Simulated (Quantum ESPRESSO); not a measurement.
# MgO (Periclase): the gap against the share of exact exchange, part 2 of 3

Aim: the gap of MgO (Periclase) for a series of mixing parameters, and the slope.

Quantum ESPRESSO 7.5; DFT PBE, scalar-relativistic, plane waves, PseudoDojo norm-conserving pseudopotentials, table sr-pbe-0.4.1-standard (the session's first sound run).

So far, gap on the ground-state mesh (eV): step 2 (ground state) 4.73.

The database entry behind the starting cell differs from later determinations by our own check (about 0.1 % long), so it need not match the best structure at ambient conditions.

## (3) Hybrid run, α = 0.01

A share α of the semilocal exchange (in the screened form, of its short-range part) is replaced by exact exchange; cell, mesh and files are the same in all hybrid runs, which are listed by α.

This step: DFT PBE0-type hybrid, scalar-relativistic, plane waves, PseudoDojo norm-conserving pseudopotentials, table sr-pbe-0.4.1-standard (Quantum ESPRESSO 7.5).

scf.in

```
&CONTROL
  calculation = 'scf'
  prefix      = 'x'
  outdir      = './tmp'
  pseudo_dir  = './pseudo'
  tprnfor     = .false.
  tstress     = .false.
/
&SYSTEM
  ibrav        = 0
  nat          = 2
  ntyp         = 2
  ecutwfc      = 84.0
  input_dft    = 'pbe0'
  occupations  = 'fixed'
  nbnd         = 10
  nqx1         = 4
  nqx2         = 4
  nqx3         = 4
  ecutfock     = 126
  exx_fraction = 0.01
/
&ELECTRONS
  conv_thr         = 1.0d-08
  mixing_beta      = 0.7
  electron_maxstep = 100
/
ATOMIC_SPECIES
 Mg     24.3050  Mg.upf
 O      15.9990  O.upf
CELL_PARAMETERS angstrom
     0.000000000    2.108500000    2.108500000
     2.108500000    0.000000000    2.108500000
     2.108500000    2.108500000    0.000000000
ATOMIC_POSITIONS crystal
 Mg     0.000000000   0.000000000   0.000000000
 O      0.500000000   0.500000000   0.500000000
K_POINTS automatic
 4 4 4 0 0 0
```

On the command line:

```bash
OMP_NUM_THREADS=1 mpirun -n 8 pw.x -nk 8 -in scf.in > scf.out
```

Output:

```text
[banner, memory and clock lines left out]
Program PWSCF v.7.5

     IMPORTANT: XC functional enforced from input :
     Exchange-correlation= PBE0
                           (   6   4   8   4   0   0   0)
     EXX-fraction              =        0.25
     Any further DFT definition will be discarded
     Please, verify this is what you really want

     EXX fraction changed:   0.01
     Message from routine setup :
     BEWARE: nonlinear core correction is not consistent with hybrid XC
     Message from routine setup:
     using ibrav=0 with symmetry is DISCOURAGED, use correct ibrav instead

     EXX: q-point mesh:     4    4    4
     EXX: setup a grid of 64 q-points centered on each k-point
     (k+q)-points:
   0.0000000   0.0000000   0.0000000         1    1
   0.1767767   0.1767767  -0.1767767         2    1
  -0.3535534  -0.3535534   0.3535534         3    1
  -0.1767767  -0.1767767   0.1767767         2   -1
   0.1767767  -0.1767767   0.1767767         2    4
   0.3535534   0.0000000   0.0000000         4    1
  -0.1767767  -0.5303301   0.5303301         5    1
   0.0000000  -0.3535534   0.3535534         6    1
  -0.3535534   0.3535534  -0.3535534         3    4
  -0.1767767   0.5303301  -0.5303301         5    4
  -0.7071068   0.0000000   0.0000000         7    1
   0.1767767  -0.5303301   0.5303301         5   -4
  -0.1767767   0.1767767  -0.1767767         2   -4
   0.0000000   0.3535534  -0.3535534         6   -1
   0.1767767   0.5303301  -0.5303301         5   -1
  -0.3535534   0.0000000   0.0000000         4   -1
[...]
0.5303301  -0.5303301   0.1767767         5   12
   0.7071068  -0.3535534   0.0000000         8   -1
   0.1767767   0.5303301   0.5303301         5    2
  -0.3535534   0.0000000  -0.3535534         6    5
   0.0000000   0.0000000  -0.3535534         4   -9
  -0.5303301  -0.5303301   0.1767767         5   -9
  -0.3535534  -0.3535534   0.0000000         6   -9
  -0.1767767  -0.1767767  -0.1767767         2    2

     G-vector sticks info

     bravais-lattice index     =            0
     lattice parameter (alat)  =       5.6349  a.u.
     unit-cell volume          =     126.5166 (a.u.)^3
     number of atoms/cell      =            2
     number of atomic types    =            2
     number of electrons       =        16.00
     number of Kohn-Sham states=           10
     kinetic-energy cutoff     =      84.0000  Ry
     charge density cutoff     =     336.0000  Ry
     cutoff for Fock operator  =     126.0000  Ry
     scf convergence threshold =      1.0E-08
     mixing beta               =       0.7000
     number of iterations used =            8  plain     mixing
     Exchange-correlation= PBE0
                           (   6   4   8   4   0   0   0)
     EXX-fraction              =        0.01

     celldm(1)=   5.634916  celldm(2)=   0.000000  celldm(3)=   0.000000
     celldm(4)=   0.000000  celldm(5)=   0.000000  celldm(6)=   0.000000

     crystal axes: (cart. coord. in units of alat)
               a(1) = (   0.000000   0.707107   0.707107 )
               a(2) = (   0.707107   0.000000   0.707107 )
               a(3) = (   0.707107   0.707107   0.000000 )

     reciprocal axes: (cart. coord. in units 2 pi/alat)
               b(1) = ( -0.707107  0.707107  0.707107 )
               b(2) = (  0.707107 -0.707107  0.707107 )
               b(3) = (  0.707107  0.707107 -0.707107 )

     PseudoPot. # 1 for Mg read from file:
     ./pseudo/Mg.upf
     Pseudo is Norm-conserving, Zval = 10.0
     Using radial grid of 1510 points,  4 beta functions with:
                l(1) =   0
                l(2) =   0
                l(3) =   1
                l(4) =   1

     PseudoPot. # 2 for O  read from file:
     ./pseudo/O.upf
     Pseudo is Norm-conserving + core correction, Zval =  6.0
     Using radial grid of  936 points,  5 beta functions with:
                l(1) =   0
                l(2) =   0
                l(3) =   1
                l(4) =   1
                l(5) =   2

     atomic species   valence    mass     pseudopotential
     Mg               10.00    24.30500     Mg( 1.00)
     O                 6.00    15.99900     O ( 1.00)

     48 Sym. Ops., with inversion, found

   Cartesian axes

     site n.     atom                  positions (alat units)
         1        Mg     tau(   1) = (   0.0000000   0.0000000   0.0000000  )
         2        O      tau(   2) = (   0.7071068   0.7071068   0.7071068  )

     number of k points=     8
                       cart. coord. in units 2pi/alat
        k(    1) = (   0.0000000   0.0000000   0.0000000), wk =   0.0312500
        k(    2) = (   0.1767767   0.1767767  -0.1767767), wk =   0.2500000
        k(    3) = (  -0.3535534  -0.3535534   0.3535534), wk =   0.1250000
        k(    4) = (   0.3535534   0.0000000   0.0000000), wk =   0.1875000
        k(    5) = (  -0.1767767  -0.5303301   0.5303301), wk =   0.7500000
        k(    6) = (   0.0000000  -0.3535534   0.3535534), wk =   0.3750000
        k(    7) = (  -0.7071068   0.0000000   0.0000000), wk =   0.0937500
        k(    8) = (  -0.7071068   0.3535534   0.0000000), wk =   0.1875000

     Dense  grid:    13323 G-vectors     FFT dimensions: (  36,  36,  36)

     EXX: ACE will be initialized later

     Initial potential from superposition of free atoms

     starting charge      15.9992, renormalised to      16.0000
     Starting wfcs are    9 randomized atomic wfcs +    1 random wfcs

     per-process dynamical memory:    13.5 Mb

     Self-consistent Calculation

     iteration #  1     ecut=    84.00 Ry     beta= 0.70
     Davidson diagonalization with overlap
     ethr =  1.00E-02,  avg # of iterations =  3.6

     total energy              =    -151.93196259 Ry
     estimated scf accuracy    <       0.39318428 Ry

     iteration #  2     ecut=    84.00 Ry     beta= 0.70
     Davidson diagonalization with overlap
     ethr =  2.46E-03,  avg # of iterations =  2.1

     total energy              =    -152.04109191 Ry
     estimated scf accuracy    <       0.32470324 Ry

     iteration #  3     ecut=    84.00 Ry     beta= 0.70
     Davidson diagonalization with overlap
     ethr =  2.03E-03,  avg # of iterations =  2.0

     total energy              =    -152.10099689 Ry
     estimated scf accuracy    <       0.00151358 Ry

     iteration #  4     ecut=    84.00 Ry     beta= 0.70
     Davidson diagonalization with overlap
     ethr =  9.46E-06,  avg # of iterations =  3.6

     total energy              =    -152.10119969 Ry
     estimated scf accuracy    <       0.00048673 Ry

     iteration #  5     ecut=    84.00 Ry     beta= 0.70
     Davidson diagonalization with overlap
     ethr =  3.04E-06,  avg # of iterations =  2.0

     total energy              =    -152.10125731 Ry
     estimated scf accuracy    <       0.00001017 Ry

     iteration #  6     ecut=    84.00 Ry     beta= 0.70
     Davidson diagonalization with overlap
     ethr =  6.36E-08,  avg # of iterations =  2.2

     total energy              =    -152.10126118 Ry
     estimated scf accuracy    <       0.00000140 Ry

     iteration #  7     ecut=    84.00 Ry     beta= 0.70
     Davidson diagonalization with overlap
     ethr =  8.74E-09,  avg # of iterations =  1.1

     total energy              =    -152.10126108 Ry
     estimated scf accuracy    <       0.00000040 Ry

     iteration #  8     ecut=    84.00 Ry     beta= 0.70
     Davidson diagonalization with overlap
     ethr =  2.47E-09,  avg # of iterations =  2.0

     End of self-consistent calculation

          k = 0.0000 0.0000 0.0000 (  1639 PWs)   bands (ev):

   -64.3631 -31.1156 -31.1156 -31.1156  -9.1464   8.0258   8.0258   8.0258
    12.7513  23.9515

          k = 0.1768 0.1768-0.1768 (  1642 PWs)   bands (ev):

   -64.3588 -31.1578 -31.1199 -31.1199  -8.5459   5.3907   7.6949   7.6949
    15.1047  20.6296

          k =-0.3536-0.3536 0.3536 (  1676 PWs)   bands (ev):

   -64.3546 -31.1995 -31.1242 -31.1242  -7.8368   3.4470   7.3907   7.3907
    15.9275  20.5948

          k = 0.3536 0.0000 0.0000 (  1636 PWs)   bands (ev):

   -64.3574 -31.1535 -31.1296 -31.1296  -8.3881   5.4220   7.2999   7.2999
    16.0786  19.2789

          k =-0.1768-0.5303 0.5303 (  1643 PWs)   bands (ev):

   -64.3532 -31.1819 -31.1453 -31.1339  -7.7350   4.2507   6.1387   7.0252
    17.7323  19.5961

          k = 0.0000-0.3536 0.3536 (  1634 PWs)   bands (ev):

   -64.3546 -31.1746 -31.1473 -31.1243  -7.9197   4.5607   6.0577   7.3901
    17.4876  19.8290

          k =-0.7071 0.0000 0.0000 (  1660 PWs)   bands (ev):

   -64.3518 -31.1868 -31.1437 -31.1437  -7.6134   3.9960   6.6949   6.6949
    17.2361  17.9870

          k =-0.7071 0.3536 0.0000 (  1628 PWs)   bands (ev):

   -64.3518 -31.1652 -31.1652 -31.1456  -7.5508   5.1114   5.1114   6.2762
    19.6792  20.1678

     highest occupied, lowest unoccupied level (ev):     8.0258   12.7513

!    total energy              =    -152.10126113 Ry
     estimated scf accuracy    <          6.8E-09 Ry

     convergence has been achieved in   8 iterations

     Using ACE for calculation of exact exchange

     EXX grid:     2975 G-vectors     FFT dimensions: (  24,  24,  24)
     ACE projected onto    10 (nbndproj) and applied to    10 (nbnd) bands

     EXX: now go back to refine exchange calculation

     per-process dynamical memory:   156.7 Mb

     Self-consistent Calculation

     iteration #  1     ecut=    84.00 Ry     beta= 0.70
     Davidson diagonalization with overlap
     ethr =  2.47E-09,  avg # of iterations =  3.2

     total energy              =    -152.09061525 Ry
     estimated scf accuracy    <       0.00000075 Ry

     iteration #  2     ecut=    84.00 Ry     beta= 0.70
     Davidson diagonalization with overlap
     ethr =  4.72E-09,  avg # of iterations =  1.0

     total energy              =    -152.09061525 Ry
     estimated scf accuracy    <       0.00000005 Ry

     iteration #  3     ecut=    84.00 Ry     beta= 0.70
     Davidson diagonalization with overlap
     ethr =  3.41E-10,  avg # of iterations =  1.0

     End of self-consistent calculation

          k = 0.0000 0.0000 0.0000 (  1639 PWs)   bands (ev):

   -64.6190 -31.2674 -31.2674 -31.2674  -9.2772   7.9617   7.9617   7.9617
    12.7841  23.9948

          k = 0.1768 0.1768-0.1768 (  1642 PWs)   bands (ev):

   -64.6147 -31.3097 -31.2717 -31.2717  -8.6756   5.3187   7.6291   7.6291
    15.1425  20.6745

          k =-0.3536-0.3536 0.3536 (  1676 PWs)   bands (ev):

   -64.6105 -31.3515 -31.2760 -31.2760  -7.9647   3.3677   7.3238   7.3238
    15.9638  20.6532

          k = 0.3536 0.0000 0.0000 (  1636 PWs)   bands (ev):

   -64.6133 -31.3053 -31.2814 -31.2814  -8.5175   5.3501   7.2325   7.2325
    16.1200  19.3153

          k =-0.1768-0.5303 0.5303 (  1643 PWs)   bands (ev):

   -64.6091 -31.3338 -31.2971 -31.2857  -7.8630   4.1740   6.0675   6.9567
    17.7731  19.6453

          k = 0.0000-0.3536 0.3536 (  1634 PWs)   bands (ev):

   -64.6104 -31.3265 -31.2991 -31.2760  -8.0481   4.4855   5.9863   7.3228
    17.5323  19.8741

          k =-0.7071 0.0000 0.0000 (  1660 PWs)   bands (ev):

   -64.6077 -31.3388 -31.2955 -31.2955  -7.7409   3.9179   6.6254   6.6254
    17.2689  18.0284

          k =-0.7071 0.3536 0.0000 (  1628 PWs)   bands (ev):

   -64.6076 -31.3170 -31.3170 -31.2974  -7.6785   5.0371   5.0371   6.2052
    19.7264  20.2162

     highest occupied, lowest unoccupied level (ev):     7.9617   12.7841

!    total energy              =    -152.09061525 Ry
     estimated scf accuracy    <          8.9E-11 Ry

     convergence has been achieved in   3 iterations

     Using ACE for calculation of exact exchange
     ACE projected onto    10 (nbndproj) and applied to    10 (nbnd) bands

     total energy              =    -152.09061528 Ry
     Harris-Foulkes estimate   =    -152.09061528 Ry
     est. exchange err (dexx)  =       0.00000002 Ry
     - averaged Fock potential =       0.44056585 Ry
     + Fock energy (ACE)       =      -0.22029097 Ry

     EXX: now go back to refine exchange calculation

     per-process dynamical memory:   154.9 Mb

     Self-consistent Calculation

     iteration #  1     ecut=    84.00 Ry     beta= 0.70
     Davidson diagonalization with overlap
     ethr =  3.41E-10,  avg # of iterations =  1.0

     Threshold (ethr) on eigenvalues was too large:
     Diagonalizing with lowered threshold

     Davidson diagonalization with overlap
     ethr =  5.35E-13,  avg # of iterations =  2.1

     End of self-consistent calculation

          k = 0.0000 0.0000 0.0000 (  1639 PWs)   bands (ev):

   -64.6190 -31.2674 -31.2674 -31.2674  -9.2773   7.9617   7.9617   7.9617
    12.7843  23.9948

          k = 0.1768 0.1768-0.1768 (  1642 PWs)   bands (ev):

   -64.6147 -31.3097 -31.2717 -31.2717  -8.6756   5.3187   7.6291   7.6291
    15.1425  20.6746

          k =-0.3536-0.3536 0.3536 (  1676 PWs)   bands (ev):

   -64.6106 -31.3515 -31.2760 -31.2760  -7.9648   3.3677   7.3238   7.3238
    15.9639  20.6532

          k = 0.3536 0.0000 0.0000 (  1636 PWs)   bands (ev):

   -64.6133 -31.3054 -31.2814 -31.2814  -8.5176   5.3501   7.2324   7.2324
    16.1201  19.3154

          k =-0.1768-0.5303 0.5303 (  1643 PWs)   bands (ev):

   -64.6091 -31.3338 -31.2971 -31.2857  -7.8631   4.1740   6.0675   6.9567
    17.7732  19.6454

          k = 0.0000-0.3536 0.3536 (  1634 PWs)   bands (ev):

   -64.6105 -31.3265 -31.2992 -31.2761  -8.0482   4.4855   5.9863   7.3227
    17.5324  19.8742

          k =-0.7071 0.0000 0.0000 (  1660 PWs)   bands (ev):

   -64.6078 -31.3388 -31.2956 -31.2956  -7.7409   3.9178   6.6254   6.6254
    17.2690  18.0285

          k =-0.7071 0.3536 0.0000 (  1628 PWs)   bands (ev):

   -64.6077 -31.3171 -31.3171 -31.2975  -7.6785   5.0371   5.0371   6.2052
    19.7264  20.2162

     highest occupied, lowest unoccupied level (ev):     7.9617   12.7843

!    total energy              =    -152.09061528 Ry
     estimated scf accuracy    <          9.1E-11 Ry

     convergence has been achieved in   1 iterations

     Using ACE for calculation of exact exchange
     ACE projected onto    10 (nbndproj) and applied to    10 (nbnd) bands

!!   total energy              =    -152.09061528 Ry
     Harris-Foulkes estimate   =    -152.09061528 Ry
     est. exchange err (dexx)  =          2.6E-10 Ry
     - averaged Fock potential =       0.44058215 Ry
     + Fock energy (ACE)       =      -0.22029118 Ry

     EXX self-consistency reached

     XML data file, charge density, pseudopotentials, collected wavefunctions
```

Elapsed: 6.9 s, on 8 MPI ranks of Arm Neoverse V2, shared host; peak memory 0.19 GiB; 55 s of CPU time.

This step gave:

```yaml
free_energy: -2069.2982 eV
energy_per_atom: -1034.6491 eV
gap_on_the_mesh_of_this_run: 4.823 eV
```

At α = 0.01 the gap is 4.823 eV.

## (4) Hybrid run, α = 0.05

Against step 3, at the same geometry, the exact exchange changes.

scf.in, as its differences from that of step 3:

```diff
@@ -20,3 +20,3 @@
   ecutfock     = 126
-  exx_fraction = 0.01
+  exx_fraction = 0.05
 /
```

Output:

```text
[banner, memory and clock lines left out]
Program PWSCF v.7.5

     IMPORTANT: XC functional enforced from input :
     Exchange-correlation= PBE0
                           (   6   4   8   4   0   0   0)
     EXX-fraction              =        0.25
     Any further DFT definition will be discarded
     Please, verify this is what you really want

     EXX fraction changed:   0.05
     Message from routine setup :
     BEWARE: nonlinear core correction is not consistent with hybrid XC
[...]
estimated scf accuracy    <          9.2E-09 Ry

     convergence has been achieved in   2 iterations

     Using ACE for calculation of exact exchange
     ACE projected onto    10 (nbndproj) and applied to    10 (nbnd) bands

!!   total energy              =    -152.04814587 Ry
     Harris-Foulkes estimate   =    -152.04814587 Ry
     est. exchange err (dexx)  =          3.6E-10 Ry
     - averaged Fock potential =       2.20351443 Ry
     + Fock energy (ACE)       =      -1.10175666 Ry

     EXX self-consistency reached

     XML data file, charge density, pseudopotentials, collected wavefunctions
```

It took 9.1 s on 8 MPI ranks; peak memory 0.19 GiB.

At α = 0.05 the gap is 5.212 eV, +389 meV from α = 0.01.

## (5) Hybrid run, α = 0.1

Against step 4, at the same geometry, the exact exchange changes.

scf.in, as its differences from that of step 4:

```diff
@@ -20,3 +20,3 @@
   ecutfock     = 126
-  exx_fraction = 0.05
+  exx_fraction = 0.1
 /
```

Output:

```text
[banner, memory and clock lines left out]
Program PWSCF v.7.5

     IMPORTANT: XC functional enforced from input :
     Exchange-correlation= PBE0
                           (   6   4   8   4   0   0   0)
     EXX-fraction              =        0.25
     Any further DFT definition will be discarded
     Please, verify this is what you really want

     EXX fraction changed:   0.10
     Message from routine setup :
     BEWARE: nonlinear core correction is not consistent with hybrid XC
[...]
estimated scf accuracy    <          4.3E-12 Ry

     convergence has been achieved in   3 iterations

     Using ACE for calculation of exact exchange
     ACE projected onto    10 (nbndproj) and applied to    10 (nbnd) bands

!!   total energy              =    -151.99531142 Ry
     Harris-Foulkes estimate   =    -151.99531142 Ry
     est. exchange err (dexx)  =          9.6E-11 Ry
     - averaged Fock potential =       4.40853060 Ry
     + Fock energy (ACE)       =      -2.20426865 Ry

     EXX self-consistency reached

     XML data file, charge density, pseudopotentials, collected wavefunctions
```

Run time: 11 s. Hardware: 8 MPI ranks; peak memory 0.19 GiB.

At α = 0.1 the gap is 5.703 eV, +491 meV from α = 0.05.

## (6) Hybrid run, α = 0.15

The geometry of step 5 again, with the exact exchange changed.

scf.in, as its differences from that of step 5:

```diff
@@ -20,3 +20,3 @@
   ecutfock     = 126
-  exx_fraction = 0.1
+  exx_fraction = 0.15
 /
```

Output:

```text
[banner, memory and clock lines left out]
Program PWSCF v.7.5

     IMPORTANT: XC functional enforced from input :
     Exchange-correlation= PBE0
                           (   6   4   8   4   0   0   0)
     EXX-fraction              =        0.25
     Any further DFT definition will be discarded
     Please, verify this is what you really want

     EXX fraction changed:   0.15
     Message from routine setup :
     BEWARE: nonlinear core correction is not consistent with hybrid XC
[...]
convergence has been achieved in   1 iterations

     Using ACE for calculation of exact exchange
     ACE projected onto    10 (nbndproj) and applied to    10 (nbnd) bands
     BEWARE: negative dexx:  -0.162E-08

!!   total energy              =    -151.94275095 Ry
     Harris-Foulkes estimate   =    -151.94275096 Ry
     est. exchange err (dexx)  =          1.6E-09 Ry
     - averaged Fock potential =       6.61500134 Ry
     + Fock energy (ACE)       =      -3.30751045 Ry

     EXX self-consistency reached

     XML data file, charge density, pseudopotentials, collected wavefunctions
```

Wall time 13 s (8 MPI ranks); peak memory 0.19 GiB; 1.7 min of CPU time.

At α = 0.15 the gap is 6.199 eV, +496 meV from α = 0.1.

[end of part 2 of 3]

[Launcher and loader lines and one remark on files are left out of these logs.]

[Logs are printed without paths, hosts, clocks, repeated set-up lines and the standing remarks that a program may print on its own settings, such as how far it seeks lower states.]

[Hosts, paths, dates, database ids (printed as entryN), source tags and the programs' standing remarks are cut or masked in the printed files.]
